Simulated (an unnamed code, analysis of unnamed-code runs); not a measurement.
# TaAlO4 (C2/m), nudged elastic band: V_O hop (2.5 Å) (q = +1), part 3 of 4

Aim: the barrier of one jump in TaAlO4 (C2/m) at charge +1: V_O hop (2.5 Å). The model is a cell of 48 host atoms with 1 O taken out; O is the atom that moves.

unnamed code; plane-wave PAW DFT, LDA; nudged elastic band between two relaxed defect structures at fixed charge in a uniform background.

So far: The structure; Relaxation of the start point, charge +1; Relaxation of the end point, charge +1.

### 4. Nudged elastic band, charge +1

5 movable images are laid between the ends on a pair-potential path, which keeps atoms from colliding in the first guess. Each image feels the true force across the path and a spring force along it. The highest image is set to climb to the top of the path.

This step: plane-wave PAW DFT, LDA; nudged elastic band between two relaxed defect structures at fixed charge in a uniform background.

Input file qp1_M1.neb/input.yaml:

```yaml
crystal:
  lattice:
    - [-1.95138911, 3.74990733, 6.0985647]
    - [10.10038375, 0.0, 6.1005977]
    - [12.05177286, 3.74990733, 0.00203299]
  atoms:
    - { symbol: Ta, position: [0.06402381, 0.16966892, 0.43648386] }
    - { symbol: Ta, position: [0.06020406, 0.16262625, 0.93969606] }
    - { symbol: Ta, position: [0.56605593, 0.66889333, 0.43383971] }
    - { symbol: Ta, position: [0.56336221, 0.67034235, 0.93581175] }
    - { symbol: Ta, position: [0.43776279, 0.33288888, 0.06291304] }
    - { symbol: Ta, position: [0.4355281, 0.33272352, 0.56430027] }
    - { symbol: Ta, position: [0.93570123, 0.82943435, 0.06412832] }
    - { symbol: Ta, position: [0.93690121, 0.83374015, 0.56205641] }
    - { symbol: Al, position: [0.31030876, 0.5114103, 0.19022522] }
    - { symbol: Al, position: [0.30232966, 0.49876292, 0.69750993] }
    - { symbol: Al, position: [0.81026188, 0.01000718, 0.18960432] }
    - { symbol: Al, position: [0.80960179, 0.01212435, 0.68951317] }
    - { symbol: Al, position: [0.17459487, 1.00926951, 0.29282857] }
    - { symbol: Al, position: [0.19008069, 0.9887975, 0.80976358] }
    - { symbol: Al, position: [0.68963971, 0.48759214, 0.31018504] }
    - { symbol: Al, position: [0.70704389, 0.47681616, 0.82527934] }
    - { symbol: O, position: [0.2828385, 0.92356579, 0.22209784] }
    - { symbol: O, position: [0.28073354, 0.92230554, 0.71910779] }
    - { symbol: O, position: [0.78085362, 0.42070795, 0.21897432] }
    - { symbol: O, position: [0.77780223, 0.42861266, 0.71704237] }
    - { symbol: O, position: [0.2190242, 0.57892875, 0.28198198] }
    - { symbol: O, position: [0.21606911, 0.57282338, 0.78375617] }
    - { symbol: O, position: [0.7221436, 0.07807331, 0.27768104] }
    - { symbol: O, position: [0.71786789, 0.08011262, 0.78079778] }
    - { symbol: O, position: [0.40490328, 0.46149838, 0.09661883] }
    - { symbol: O, position: [0.40644993, 0.47019332, 0.59340148] }
    - { symbol: O, position: [0.90478648, 0.96401635, 0.09505284] }
    - { symbol: O, position: [0.90317215, 0.96322491, 0.59488822] }
    - { symbol: O, position: [0.09996652, 0.03295057, 0.40795091] }
    - { symbol: O, position: [0.0953446, 0.03619585, 0.90452808] }
    - { symbol: O, position: [0.59606766, 0.53729099, 0.40382677] }
    - { symbol: O, position: [0.59192691, 0.5409872, 0.89991674] }
    - { symbol: O, position: [0.31375226, 0.16019259, 0.19801531] }
    - { symbol: O, position: [0.3068074, 0.1676062, 0.69308155] }
    - { symbol: O, position: [0.80687295, 0.66488776, 0.1929507] }
    - { symbol: O, position: [0.80181814, 0.67211431, 0.68609421] }
    - { symbol: O, position: [0.192064, 0.33509408, 0.30719285] }
    - { symbol: O, position: [0.19018177, 0.32635253, 0.80967886] }
    - { symbol: O, position: [0.69463615, 0.83534294, 0.30522518] }
    - { symbol: O, position: [0.69259714, 0.83457271, 0.80771051] }
    - { symbol: O, position: [0.07462742, 0.79575814, 0.44214026] }
    - { symbol: O, position: [0.05958992, 0.79719979, 0.94024279] }
    - { symbol: O, position: [0.55918774, 0.29793816, 0.44063483] }
    - { symbol: O, position: [0.55771167, 0.31269846, 0.92519941] }
    - { symbol: O, position: [0.43955205, 0.70233789, 0.06044499] }
    - { symbol: O, position: [0.93794972, 0.20253949, 0.06192909] }
    - { symbol: O, position: [0.93939985, 0.20249559, 0.56028152] }
total_charge: 1
basis:
  ecutwfc: 420
  xc_grid: 2
hamiltonian:
  xc: lda
kpoints:
  mp_grid: { grid: [1, 1, 1] }
magnetization:
  spin_polarized: true
  initial_magnetization: 1
  spin_locking: { lock_magnetization: hard }
scf:
  occupations: { method: fixed }
  max_iter: 80
output:
  forces: true
neb:
  images: 5
  f_tol: 0.05
  climbing: true
  initial_path: idpp
  max_iterations: 45
  order_check: false
  final_atoms:
    - { symbol: Ta, position: [0.06438952, 0.16874255, 0.43631898] }
    - { symbol: Ta, position: [0.06145801, 0.16871337, 0.93602106] }
    - { symbol: Ta, position: [0.56470069, 0.66546059, 0.43925779] }
[... 6 atom lines left out ...]
    - { symbol: Al, position: [0.31120162, 0.50732566, 0.69148264] }
[... 5 atom lines left out ...]
    - { symbol: Al, position: [0.68695737, 0.49465414, 0.8137045] }
    - { symbol: O, position: [0.29107718, 0.92358169, 0.20963397] }
[... 2 atom lines left out ...]
    - { symbol: O, position: [0.45702986, 0.69176662, 0.56529452] }
[... 5 atom lines left out ...]
    - { symbol: O, position: [0.41988332, 0.45293424, 0.60629158] }
[... 5 atom lines left out ...]
    - { symbol: O, position: [0.59408011, 0.53733864, 0.90662591] }
[... 3 atom lines left out ...]
    - { symbol: O, position: [0.81179055, 0.66210502, 0.68889073] }
[... 2 atom lines left out ...]
    - { symbol: O, position: [0.71341066, 0.81002959, 0.33158795] }
[... 4 atom lines left out ...]
    - { symbol: O, position: [0.56082052, 0.29557379, 0.93984509] }
[... 1 atom line left out ...]
    - { symbol: O, position: [0.93539461, 0.21340322, 0.04365329] }
    - { symbol: O, position: [0.939523, 0.20034266, 0.56119248] }
```

Started as:

```
$ dft run input.yaml --threads 4 --pin off --max-ram 7536MiB --backend cpu --events-out ev --progress --plain --runs-dir out
```

Numbers of over 12 decimals in the logs are rounded to 6 here.

What it wrote:

```text
[...]
Warning: neb: disabling space-group detection — the band's intermediate images generally break the endpoint symmetry, so no spatial operation reduces the k-mesh or symmetrises the density, except that a semilocal band can use its path's symmetry ahead of [...]
[...]
parallel-image band execution: 4 concurrent image workers
NEB image 0
Crystal: 47 atoms, lattice volume = 551.255 Å³
Basis set: ecut = 420 eV, 10815 PW (Γ), exchange–correlation on 100×160×180 points (8 copies of the dense FFT grid, shifted against one another)
Bands: 204, of which v1, the nominal top of the filled ones, is band 157 counted from 1 (156 counted from 0)
Symmetry: 1 space group operations
k-points: 1
[...]
Starting moments: Σ|m| = 1 μB on 47 of 47 sites
[...]
SCF iter   1: F=—  HF=-98861.498223 eV  |F-HF|=—  |Δ(HF+E_count)|=         —  Δρ=4.08e-2 (↑3.97e-2 ↓4.08e-2)  dr2=3.92e1  dr2_m=1.06e-1  M=1.000 μB ∫|m|=1.042 μB  β_m=0.30  ethr=3.10e-3  ⟨swp⟩=5.0  Hψ=1220  notcnv=0  defer=86
[...]
SCF iter  13: F=-98847.858505 eV  HF=-98847.858505 eV  |F-HF|=4.79e-8  |Δ(HF+E_count)|=   4.38e-8  Δρ=2.01e-6 (↑2.01e-6 ↓2.00e-6)  dr2=8.16e-8  dr2_m=1.88e-10  M=1.000 μB ∫|m|=1.035 μB  ethr=3.19e-11  ⟨swp⟩=4.0  Hψ=1158  notcnv=0
SCF 1 converged in 13 iterations: F = -98847.858505 eV  dr2 = 8.16e-8
[...]
NSCF: frozen V_eff on 1 k-points
NEB image 6
[...]
SCF iter   1: F=—  HF=-98860.782734 eV  |F-HF|=—  |Δ(HF+E_count)|=         —  Δρ=4.04e-2 (↑3.91e-2 ↓4.04e-2)  dr2=3.78e1  dr2_m=1.11e-1  M=1.000 μB ∫|m|=1.052 μB  β_m=0.30  ethr=3.10e-3  ⟨swp⟩=5.0  Hψ=1216  notcnv=0  defer=88
[...]
SCF iter  13: F=-98847.468670 eV  HF=-98847.468670 eV  |F-HF|=3.22e-9  |Δ(HF+E_count)|=   7.99e-8  Δρ=1.02e-6 (↑1.01e-6 ↓1.02e-6)  dr2=2.61e-8  dr2_m=4.55e-11  M=1.000 μB ∫|m|=1.051 μB  ethr=3.19e-11  ⟨swp⟩=3.0  Hψ=1330  notcnv=0
SCF 2 converged in 13 iterations: F = -98847.468670 eV  dr2 = 2.61e-8
[...]
NEB end point (image 0): max|allowed force component| = 1.015e-2 eV/Å (the criterion of neb.relax_end_points is 1.000e-2)
NEB end point (image 6): max|allowed force component| = 1.661e-2 eV/Å (the criterion of neb.relax_end_points is 1.000e-2)
NEB image 1
[...]
SCF iter   1: F=—  HF=-98861.124698 eV  |F-HF|=—  |Δ(HF+E_count)|=         —  Δρ=4.12e-2 (↑4.00e-2 ↓4.12e-2)  dr2=4.06e1  dr2_m=8.99e-2  M=1.000 μB ∫|m|=1.037 μB  β_m=0.30  ethr=3.10e-3  ⟨swp⟩=5.0  Hψ=1214  notcnv=0  defer=88
[...]
SCF iter  14: F=-98847.016139 eV  HF=-98847.016139 eV  |F-HF|=1.37e-9  |Δ(HF+E_count)|=   1.45e-8  Δρ=4.43e-7 (↑4.43e-7 ↓4.33e-7)  dr2=4.38e-9  dr2_m=3.99e-11  M=1.000 μB ∫|m|=1.044 μB  ethr=3.19e-11  ⟨swp⟩=4.0  Hψ=980  notcnv=0
SCF 3 converged in 14 iterations: F = -98847.016139 eV  dr2 = 4.38e-9
NEB image 2
[...]
SCF iter   1: F=—  HF=-98860.648514 eV  |F-HF|=—  |Δ(HF+E_count)|=         —  Δρ=4.16e-2 (↑4.10e-2 ↓4.16e-2)  dr2=4.26e1  dr2_m=1.55e-1  M=1.000 μB ∫|m|=1.045 μB  β_m=0.30  ethr=3.10e-3  ⟨swp⟩=5.0  Hψ=1240  notcnv=0  defer=86
[...]
SCF iter  14: F=-98845.790373 eV  HF=-98845.790373 eV  |F-HF|=1.33e-8  |Δ(HF+E_count)|=   7.16e-9  Δρ=1.09e-6 (↑1.09e-6 ↓1.03e-6)  dr2=2.51e-8  dr2_m=2.97e-10  M=1.000 μB ∫|m|=1.071 μB  ethr=3.19e-11  ⟨swp⟩=3.5  Hψ=1027  notcnv=0
SCF 4 converged in 14 iterations: F = -98845.790373 eV  dr2 = 2.51e-8
NEB image 3
SCF iter   1: F=—  HF=-98860.435801 eV  |F-HF|=—  |Δ(HF+E_count)|=         —  Δρ=4.18e-2 (↑4.15e-2 ↓4.18e-2)  dr2=4.32e1  dr2_m=2.10e-1  M=1.000 μB ∫|m|=1.050 μB  β_m=0.30  ethr=3.10e-3  ⟨swp⟩=5.0  Hψ=1240  notcnv=0  defer=86
[...]
SCF iter  14: F=-98845.284123 eV  HF=-98845.284123 eV  |F-HF|=1.37e-8  |Δ(HF+E_count)|=   1.42e-8  Δρ=1.06e-6 (↑1.06e-6 ↓1.03e-6)  dr2=2.40e-8  dr2_m=1.36e-10  M=1.000 μB ∫|m|=1.085 μB  ethr=2.80e-11  ⟨swp⟩=2.0  Hψ=1183  notcnv=0
SCF 5 converged in 14 iterations: F = -98845.284123 eV  dr2 = 2.40e-8
NEB image 4
[...]
SCF iter   1: F=—  HF=-98860.500604 eV  |F-HF|=—  |Δ(HF+E_count)|=         —  Δρ=4.15e-2 (↑4.09e-2 ↓4.15e-2)  dr2=4.18e1  dr2_m=1.72e-1  M=1.000 μB ∫|m|=1.050 μB  β_m=0.30  ethr=3.10e-3  ⟨swp⟩=5.0  Hψ=1213  notcnv=0  defer=88
[...]
SCF iter  14: F=-98845.810412 eV  HF=-98845.810412 eV  |F-HF|=9.02e-9  |Δ(HF+E_count)|=   1.02e-9  Δρ=8.63e-7 (↑8.63e-7 ↓8.52e-7)  dr2=1.64e-8  dr2_m=4.54e-11  M=1.000 μB ∫|m|=1.077 μB  ethr=3.19e-11  ⟨swp⟩=3.5  Hψ=975  notcnv=0
SCF 6 converged in 14 iterations: F = -98845.810412 eV  dr2 = 1.64e-8
NEB image 5
SCF iter   1: F=—  HF=-98860.786023 eV  |F-HF|=—  |Δ(HF+E_count)|=         —  Δρ=4.10e-2 (↑3.98e-2 ↓4.10e-2)  dr2=3.95e1  dr2_m=1.20e-1  M=1.000 μB ∫|m|=1.051 μB  β_m=0.30  ethr=3.10e-3  ⟨swp⟩=5.0  Hψ=1220  notcnv=0  defer=88
[...]
SCF iter  13: F=-98846.846979 eV  HF=-98846.846979 eV  |F-HF|=1.08e-8  |Δ(HF+E_count)|=   1.84e-8  Δρ=1.80e-6 (↑1.75e-6 ↓1.80e-6)  dr2=8.27e-8  dr2_m=1.61e-10  M=1.000 μB ∫|m|=1.057 μB  ethr=3.19e-11  ⟨swp⟩=4.0  Hψ=1159  notcnv=0
SCF 7 converged in 13 iterations: F = -98846.846979 eV  dr2 = 8.27e-8
NEB iter   1: max|band force component| = 2.609e0 eV/Å  barrier→ = 2.5744 eV  barrier← = 2.1845 eV  Δτ_max = 0.1481 Å  (95 SCF iters)
  M     (μB):  +1.0000  +1.0000  +1.0000  +1.0000  +1.0000  +1.0000  +1.0000
  M_abs (μB):   1.0369   1.0458   1.0746   1.0886   1.0788   1.0587   1.0530
NEB image 1
[...]
Starting moments: Σ|m| = 1 μB on 47 of 47 sites; this step starts from the density that it was given
[...]
iter 1 solved again at ethr=4.46e-5 eV; its pass at ethr=3.10e-3 eV (dr2=1.40e-1 eV) is discarded
[...]
SCF iter   9: F=-98847.419033 eV  HF=-98847.419033 eV  |F-HF|=1.31e-8  |Δ(HF+E_count)|=   3.10e-8  Δρ=1.74e-6 (↑1.64e-6 ↓1.74e-6)  dr2=6.34e-8  dr2_m=3.00e-10  M=1.000 μB ∫|m|=1.038 μB  ethr=3.19e-11  ⟨swp⟩=4.0  Hψ=1212  notcnv=0
SCF 8 converged in 9 iterations: F = -98847.419033 eV  dr2 = 6.34e-8
NEB image 2
[...]
SCF iter  10: F=-98846.314752 eV  HF=-98846.314752 eV  |F-HF|=4.69e-9  |Δ(HF+E_count)|=   1.62e-8  Δρ=7.89e-7 (↑7.89e-7 ↓7.70e-7)  dr2=1.36e-8  dr2_m=4.56e-11  M=1.000 μB ∫|m|=1.068 μB  ethr=2.22e-11  ⟨swp⟩=2.0  Hψ=1076  notcnv=0
SCF 9 converged in 10 iterations: F = -98846.314752 eV  dr2 = 1.36e-8
NEB image 3
[...]
M     (μB):  +1.0000  +1.0000  +1.0000  +1.0000  +1.0000  +1.0000  +1.0000
  M_abs (μB):   1.0369   1.0383   1.0718   1.0772   1.0753   1.0635   1.0530
NEB image 0, for a test of the images' electronic states
iteration 13: the least curvature of the free energy that was read at this close is 0.828 (0.828 in the run's own bands): not negative
NEB image 3, for a test of the images' electronic states
[...]
NEB image 6, for a test of the images' electronic states
[...]
NEB image 0, for a test of the images' electronic states
[...]
SCF iter  10: F=-98847.858505 eV  HF=-98847.858505 eV  |F-HF|=1.36e-8  |Δ(HF+E_count)|=   6.87e-8  Δρ=1.36e-6 (↑1.34e-6 ↓1.36e-6)  dr2=4.41e-8  dr2_m=6.37e-11  M=1.000 μB ∫|m|=1.035 μB  ethr=3.19e-11  ⟨swp⟩=4.0  Hψ=1136  notcnv=0
SCF 48 converged in 10 iterations: F = -98847.858505 eV  dr2 = 4.41e-8
NEB image 3, for a test of the images' electronic states
[...]
SCF iter  11: F=-98846.181885 eV  HF=-98846.181885 eV  |F-HF|=3.05e-8  |Δ(HF+E_count)|=   3.30e-8  Δρ=1.52e-6 (↑1.52e-6 ↓1.52e-6)  dr2=4.58e-8  dr2_m=1.50e-10  M=1.000 μB ∫|m|=1.074 μB  ethr=3.19e-11  ⟨swp⟩=4.0  Hψ=1118  notcnv=0
SCF 49 converged in 11 iterations: F = -98846.181885 eV  dr2 = 4.58e-8
NEB image 3, for a test of the images' electronic states
[...]
SCF iter  11: F=-98846.181885 eV  HF=-98846.181885 eV  |F-HF|=3.99e-9  |Δ(HF+E_count)|=   8.18e-9  Δρ=9.24e-7 (↑9.24e-7 ↓8.93e-7)  dr2=2.07e-8  dr2_m=2.60e-10  M=1.000 μB ∫|m|=1.074 μB  ethr=3.19e-11  ⟨swp⟩=4.0  Hψ=1036  notcnv=0
SCF 50 converged in 11 iterations: F = -98846.181885 eV  dr2 = 2.07e-8
NEB image 6, for a test of the images' electronic states
[...]
SCF iter  11: F=-98847.468670 eV  HF=-98847.468670 eV  |F-HF|=1.02e-10  |Δ(HF+E_count)|=   3.56e-8  Δρ=5.62e-7 (↑5.47e-7 ↓5.62e-7)  dr2=7.93e-9  dr2_m=7.76e-11  M=1.000 μB ∫|m|=1.051 μB  ethr=3.19e-11  ⟨swp⟩=2.0  Hψ=1221  notcnv=0
SCF 51 converged in 11 iterations: F = -98847.468670 eV  dr2 = 7.93e-9
SCF converged after 6 iterations
[...]
Magnetization: 1.0000 μB (157.0000 up, 156.0000 down)
Absolute magnetization: 1.0772 μB (∫|ρ↑−ρ↓|, with the PAW one-centre terms)
[...]
Per-site moments (μB) at R_I (Å): [(0.00017299, 0.739120), (0.182749, 0.742748), (0.00998412, 0.741502), [... 44 left out ...]
Free energy (F): -98846.181885 eV
[...]
Internal energy: -98846.181885 eV  (E = F + TS)
E sigma→0 (E₀):  -98846.181885 eV
Fermi energy:    9.831409 (↑ 9.831409, ↓ 6.544279) eV
[...]
--- Forces (eV/Å), atoms counted from 1 ---
  atom   1  Ta    -0.00288836     0.00429271    -0.00063733
  atom   2  Ta     0.00552925     0.00745306    -0.00781899
  atom   3  Ta     0.01474520    -0.00642152     0.00628532
  [... 6 atoms left out ...]
  atom  10  Al    -0.01407399     0.00844935     0.01600626
  [... 5 atoms left out ...]
  atom  16  Al     0.02201006     0.02468004     0.02006136
  atom  17  O     -0.02275177    -0.01334776     0.00771249
  [... 2 atoms left out ...]
  atom  20  O      0.01752886     0.01671949    -0.03025923
  [... 5 atoms left out ...]
  atom  26  O      0.00050875    -0.00595839    -0.01024930
  [... 9 atoms left out ...]
  atom  36  O      0.00141939    -0.01788207    -0.01759872
  [... 2 atoms left out ...]
  atom  39  O     -0.00171596     0.01441479     0.01361853
  [... 4 atoms left out ...]
  atom  44  O      0.00972647     0.00385269    -0.00366973
  [... 1 atom left out ...]
  atom  46  O     -0.01967194    -0.01385345     0.01277803
  [... 1 atom left out ...]
  max |Σ_I F_I| component: 1.22e-4 eV/Å
--- Band table (eV) ---
[...]
this run last wrote the band of iteration 9 to <dir>
--- NEB band (7 images, 9 band iterations, 422 SCF iterations, 43 more in tests of the images' electronic states and relaxations of end points) ---
  forward barrier  = 1.676620 eV
  backward barrier = 1.286786 eV
  climbing image's point = of an order that was not read
  energies are F+E_penalty+E_count in eV, relative to image 0
  image     s (Å)  Δ vs image 0  max|band force component| (eV/Å)     M (μB)  M_abs (μB)
      0    0.0000      0.000000                                 —    +1.0000      1.0369
      1    0.4494      0.242909                          2.475e-2    +1.0000      1.0383
      2    0.8990      1.248055                          3.744e-2    +1.0000      1.0718
  *   3    1.3488      1.676620                          2.910e-2    +1.0000      1.0772
      4    1.9018      1.343023                          3.412e-2    +1.0000      1.0753
      5    2.4549      0.688380                          3.131e-2    +1.0000      1.0635
      6    3.0081      0.389835                                 —    +1.0000      1.0530
  climbing-image geometry (image 3):
  cell:  # Å, volume = 551.2550 Å³
    - [-1.95138911, 3.74990733, 6.0985647]
    - [10.10038375, 0.0, 6.1005977]
    - [12.05177286, 3.74990733, 0.00203299]
  atoms:
    - { symbol: Ta, position: [0.062951, 0.173680, 0.434665] }
    - { symbol: Ta, position: [0.074605, 0.146755, 0.949306] }
    - { symbol: Ta, position: [0.556499, 0.684547, 0.413392] }
    - { symbol: Ta, position: [0.561486, 0.672075, 0.936441] }
    - { symbol: Ta, position: [0.440791, 0.326601, 0.068490] }
    - { symbol: Ta, position: [0.433290, 0.331975, 0.562802] }
    - { symbol: Ta, position: [0.933941, 0.829948, 0.061058] }
    - { symbol: Ta, position: [0.946193, 0.832148, 0.564960] }
    - { symbol: Al, position: [0.310766, 0.512152, 0.188924] }
    - { symbol: Al, position: [0.304031, 0.489911, 0.703330] }
    - { symbol: Al, position: [0.802438, 0.015638, 0.180478] }
    - { symbol: Al, position: [0.807428, 0.012711, 0.687221] }
    - { symbol: Al, position: [0.163091, 1.021722, 0.284188] }
    - { symbol: Al, position: [0.186803, 0.990034, 0.806574] }
    - { symbol: Al, position: [0.690513, 0.485548, 0.311840] }
    - { symbol: Al, position: [0.723328, 0.481072, 0.836375] }
    - { symbol: O, position: [0.285001, 0.927434, 0.226166] }
    - { symbol: O, position: [0.279929, 0.922396, 0.718253] }
    - { symbol: O, position: [0.780482, 0.424627, 0.217192] }
    - { symbol: O, position: [0.645434, 0.552021, 0.648331] }
    - { symbol: O, position: [0.218834, 0.582012, 0.277924] }
    - { symbol: O, position: [0.224911, 0.572107, 0.786268] }
    - { symbol: O, position: [0.724135, 0.064214, 0.287340] }
    - { symbol: O, position: [0.713918, 0.074888, 0.781618] }
    - { symbol: O, position: [0.407032, 0.460704, 0.097722] }
    - { symbol: O, position: [0.395970, 0.471432, 0.588310] }
    - { symbol: O, position: [0.904364, 0.971814, 0.085565] }
    - { symbol: O, position: [0.904622, 0.969946, 0.589250] }
    - { symbol: O, position: [0.097407, 0.040324, 0.402827] }
    - { symbol: O, position: [0.080987, 0.046803, 0.889183] }
    - { symbol: O, position: [0.606405, 0.519425, 0.417567] }
    - { symbol: O, position: [0.594819, 0.531379, 0.911275] }
    - { symbol: O, position: [0.309745, 0.161489, 0.200145] }
    - { symbol: O, position: [0.303459, 0.167815, 0.690142] }
    - { symbol: O, position: [0.806960, 0.663888, 0.194386] }
    - { symbol: O, position: [0.827678, 0.661528, 0.716445] }
    - { symbol: O, position: [0.192389, 0.336977, 0.306144] }
    - { symbol: O, position: [0.151634, 0.359616, 0.781520] }
    - { symbol: O, position: [0.705176, 0.827665, 0.299461] }
    - { symbol: O, position: [0.691389, 0.834442, 0.804614] }
    - { symbol: O, position: [0.087327, 0.795419, 0.444929] }
    - { symbol: O, position: [0.058229, 0.796236, 0.938691] }
    - { symbol: O, position: [0.558691, 0.297827, 0.438265] }
    - { symbol: O, position: [0.550009, 0.293590, 0.941580] }
    - { symbol: O, position: [0.438235, 0.704917, 0.058759] }
    - { symbol: O, position: [0.935285, 0.203198, 0.056046] }
    - { symbol: O, position: [0.938885, 0.202568, 0.559191] }
```

Elapsed: 6.4 min, on 4 threads of Arm Neoverse V2, shared host; peak memory 3 GiB.

The path, image by image:

| image | path (Å) | energy (eV) | O20: x, y, z (Å) |
| --- | --- | --- | --- |
| 0 | 0.000 | 0.0000 | 11.453, 5.606, 7.360 |
| 1 | 0.449 | 0.2429 | 11.634, 5.461, 7.360 |
| 2 | 0.899 | 1.2481 | 11.891, 5.170, 7.333 |
| 3 | 1.349 | 1.6766 | 12.130, 4.851, 7.305 |
| 4 | 1.902 | 1.3430 | 12.476, 4.482, 7.209 |
| 5 | 2.455 | 0.6884 | 12.752, 4.135, 7.073 |
| 6 | 3.008 | 0.3898 | 12.908, 3.834, 7.009 |

This step gave:

```yaml
free_energy: -98846.1819 eV
total_moment: 1 μB
integral_of_the_absolute_spin_density: 1.077 μB
spin_contamination: 0.001502
barrier_forward: 1.677 eV
barrier_backward: 1.287 eV
end_less_start: 0.3898 eV
hop_length: 2.320 Å
```

(Part 3 of 4 ends here.)

[Logs are printed without paths, hosts, clocks, repeated set-up lines and the standing remarks that a program may print on its own settings, such as how far it seeks lower states.]

[Hosts, paths, dates, database ids (printed as entryN), source tags and the programs' standing remarks are cut or masked in the printed files.]
